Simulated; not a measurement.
# The (111) face of fcc Sr (6-atom slab): surface electronic structure, part 4 of 4

How far below the vacuum do the levels of the (111) face of fcc Sr (6-atom slab) lie, and where along the normal do they sit?

DFT, PBE, plane-wave PAW, default files, scalar-relativistic (the session's first sound run).

So far, work function, upper face (eV): 2.58 in steps 3, 4 and 5.

**6. With RPBE (continued)**

Level of this step: DFT, RPBE, plane-wave PAW, default files, scalar-relativistic.

The planar mean, electrostatic potential oscillates, so the rows of the table below give means over windows of 3.43 Å about each position, cut where the curve ends. Its maxima inside the range that stand out by 2 % of the span (Å: eV): 9.8: 1.29, 13.3: 1.43, 16.9: 1.53, 20.3: 1.43, 23.7: 1.29. Its minima: 8.2: -14.7, 11.6: -14.4, 15.1: -14.6, 18.5: -14.6, 21.9: -14.4, 25.4: -14.7.

From the Fermi level. Table of planar mean, electrostatic potential by z; means over each step:

| z (Å) | planar mean, electrostatic potential (eV) |
| --- | --- |
| 1.72 | 2.52 |
| 5.15 | 2.13 |
| 8.58 | -4.39 |
| 12.01 | -4.16 |
| 15.44 | -4.16 |
| 18.87 | -4.19 |
| 22.30 | -4.19 |
| 25.73 | -4.36 |
| 29.16 | 2.40 |
| 32.59 | 2.52 |

Levels are drawn here with a half width of 0.05 eV, so heights of A(k,E) don't compare between steps with other widths.

The two runs compared:

| quantity | this run | base run | difference |
| --- | --- | --- | --- |
| work function, upper face (eV) | 2.516 | 2.5834 | -0.0674 |
| work function, lower face (eV) | 2.516 | 2.5834 | -0.0674 |

One result that differs is the work function, upper face, 2.52 eV against 2.58 eV.

**7. Spin texture**

This step: DFT, PBE, plane-wave PAW, default files, with spin-orbit coupling.

Spinor states on a small grid round the zone centre. With an inversion centre and no moments every level is a pair of opposite spins, so no net spin is expected.

Contents of input.yaml:

```yaml
crystal:
  lattice:
    - [4.3025326315, 0.0, 0.0]
    - [2.1512663157, 3.7261025595, 0.0]
    - [0.0, 0.0, 33.5650159147]
  atoms:
    - { symbol: Sr, position: [0.0, 0.0, 0.755313024] }
    - { symbol: Sr, position: [0.3333333333, 0.3333333333, 0.6550854992] }
    - { symbol: Sr, position: [0.6666666667, 0.6666666667, 0.55233132] }
    - { symbol: Sr, position: [1.0, 0.0, 0.44766868] }
    - { symbol: Sr, position: [0.3333333333, 0.3333333333, 0.3449145008] }
    - { symbol: Sr, position: [0.6666666667, 0.6666666667, 0.244686976] }
kpoints:
  mp_grid: { grid: [12, 12, 1] }
  band_path:
    path:
      - [-0.1027154, -0.1403118, 0.0]
      - [-0.0770366, -0.1274724, 0.0]
      - [-0.0513577, -0.114633, 0.0]
      - [-0.0256789, -0.1017936, 0.0]
      - [0.0, -0.0889541, 0.0]
      - [0.0256789, -0.0761147, 0.0]
      # [... 73 more points ...]
      - [0.0770366, 0.1274724, 0.0]
      - [0.1027154, 0.1403118, 0.0]
    npoints: 1
scf:
  occupations: { method: fermi_dirac, width: 0.05 }
  n_extra_bands: 36
hamiltonian:
  xc: pbe
  pseudopotentials: { kind: paw_fr }
output:
  forces: true
  write_potential: true
  volumetric_format: []
  fatbands: true
magnetization:
  noncollinear: true
  spin_orbit: true
```

On the command line:

```sh
$ dft run input.yaml --threads 2 --pin off --max-ram 4096MiB --backend cpu --events-out ev --progress --plain --runs-dir out
```

Numbers of over 12 decimals in the logs are rounded to 6 here.

The program printed:

```text
[...]
Crystal: 6 atoms, lattice volume = 538.104 Å³
Basis set: ecut = 420 eV, 10439 PW (Γ), exchange–correlation on 60×60×450 points (8 copies of the dense FFT grid, shifted against one another)
Bands: 96, of which v1, the nominal top of the filled ones, is band 60 counted from 1 (59 counted from 0)
Symmetry: 12 space group operations + 12 with time reversal
[...]
k-points: 19 of 144
Projection manifold: j_resolved (fully-relativistic pseudo-atomic orbitals)
[...]
SCF iter   1: F=—  HF=-21268.904066 eV  |F-HF|=—  |Δ(HF+E_count)|=         —  Δρ=6.64e-3  dr2=8.87e0  dr2_m=0.00e0 (ungated)  ethr=3.10e-3  |M|=0.00e0 ∫|m|=0.00e0 μB  |m|>n=0.0e0 m-floor=0.0e0 τ_xc=0.0e0  β_m=1.00  ⟨swp⟩=13.1  Hψ=6299  notcnv=0  defer=196
[...]
SCF iter  10: F=-21268.341488 eV  HF=-21268.341488 eV  |F-HF|=5.17e-10  |Δ(HF+E_count)|=   1.11e-7  Δρ=1.27e-6  dr2=1.60e-8  dr2_m=0.00e0 (ungated)  ethr=1.67e-10  |M|=0.00e0 ∫|m|=0.00e0 μB  |m|>n=0.0e0 m-floor=0.0e0 τ_xc=0.0e0  ⟨swp⟩=26.0  Hψ=10100  notcnv=0
SCF 1 converged in 10 iterations: F = -21268.341488 eV  dr2 = 1.60e-8
[...]
SCF converged after 10 iterations
Magnetization: |M| = 0.0000 μB,  M = (+0.0000, +0.0000, +0.0000) μB
Absolute magnetization: 0.0000 μB (∫|m|)
  site 0: m = (+0.0000, +0.0000, +0.0000) μB, |m| = 0.0000 μB  (R = 1.73 Å)
  site 1: m = (+0.0000, +0.0000, +0.0000) μB, |m| = 0.0000 μB  (R = 1.73 Å)
  site 2: m = (+0.0000, +0.0000, +0.0000) μB, |m| = 0.0000 μB  (R = 1.75 Å)
  site 3: m = (+0.0000, +0.0000, +0.0000) μB, |m| = 0.0000 μB  (R = 1.75 Å)
  site 4: m = (+0.0000, +0.0000, +0.0000) μB, |m| = 0.0000 μB  (R = 1.73 Å)
  site 5: m = (+0.0000, +0.0000, +0.0000) μB, |m| = 0.0000 μB  (R = 1.73 Å)
Free energy (F): -21268.341488 eV
[...]
Internal energy: -21268.273340 eV  (E = F + TS)
E sigma→0 (E₀):  -21268.307414 eV
Entropy (-TS):   -0.068148 eV (-11.358 meV/atom)
Fermi energy:    2.204126 eV
[...]
--- Forces (eV/Å), atoms counted from 1 ---
  atom   1  Sr    -0.00000000    -0.00000000     0.01305602
  atom   2  Sr    -0.00000000    -0.00000000    -0.01057556
  atom   3  Sr     0.00000000     0.00000000    -0.04564800
  atom   4  Sr    -0.00000000    -0.00000000     0.04564800
  atom   5  Sr     0.00000000     0.00000000     0.01057556
  atom   6  Sr     0.00000000     0.00000000    -0.01305602
  max |Σ_I F_I| component: 3.47e-18 eV/Å
--- Band table (eV; the first three rows and the last of 19) ---
  k-point 0: bands = [... 56 lower, 0.3589, 0.3589, 0.8698, 0.8698, 2.3012, 2.3012, 2.4655, 2.4655, ... 32 higher]
  k-point 1: bands = [... 56 lower, 0.4493, 0.4493, 0.9655, 0.9655, 2.3049, 2.3049, 2.4923, 2.4923, ... 32 higher]
  k-point 2: bands = [... 56 lower, 0.7064, 0.7064, 1.2353, 1.2353, 2.3121, 2.3121, 2.5628, 2.5628, ... 32 higher]
  k-point 18: bands = [... 56 lower, 2.1180, 2.1180, 2.1299, 2.1299, 2.2989, 2.2989, 2.3010, 2.3010, ... 32 higher]
```

Elapsed: 14 min, on 2 threads of Arm Neoverse V2, shared host; peak memory 2.6 GiB; 28 min of CPU time.

This step gave:

```
free energy               : -21268.3415 eV
energy at zero smearing   : -21268.3074 eV
smearing term TS          : 0.06815 eV
Fermi energy              : 2.204 eV
work function, upper face : 2.584 eV
work function, lower face : 2.584 eV
```

The spin that the program lists for each member of a degenerate pair is arbitrary, and the pair's sum vanishes, so no texture is drawn.

**8. Summary of results**

| Property | Result |
| --- | --- |
| work function | 2.58 eV |

**Reading.** The Fermi level of the (111) face of fcc Sr (6-atom slab) lies 2.58 eV below the vacuum. These regions are too coarse for a count of the upper face's surface states. At 21.2 eV the valence spectrum has its highest listed peak within 10.8 eV at 0.1 eV (Sr 4d*). At 1486.7 eV the valence spectrum has its highest listed peaks within 13 eV at 0.6 eV (Sr 5s) and 1.8 eV (Sr 5s), and the deeper Sr 4p line at 18.6 eV is higher still (without the spin–orbit splitting that a measurement shows). The shell named is the one with most of the intensity, cross sections included, not always the one with most states there. With spin-orbit coupling on, the work function stays within 0.02 eV. With RPBE, the work function moves from 2.58 to 2.52 eV. Small or evenly spaced maxima in the DOS and spectra can be ripples of the k-mesh or the slab's few quantum-well levels.

[Logs are printed without paths, hosts, clocks, repeated set-up lines and the standing remarks that a program may print on its own settings, such as how far it seeks lower states.]

[Hosts, paths, dates, database ids (printed as entryN), source tags and the programs' standing remarks are cut or masked in the printed files.]

[Maps of the electrostatic potential energy from the program leave out the sawtooth potential of an applied field or a dipole correction, so their vacuum need not be flat; work functions include it.]
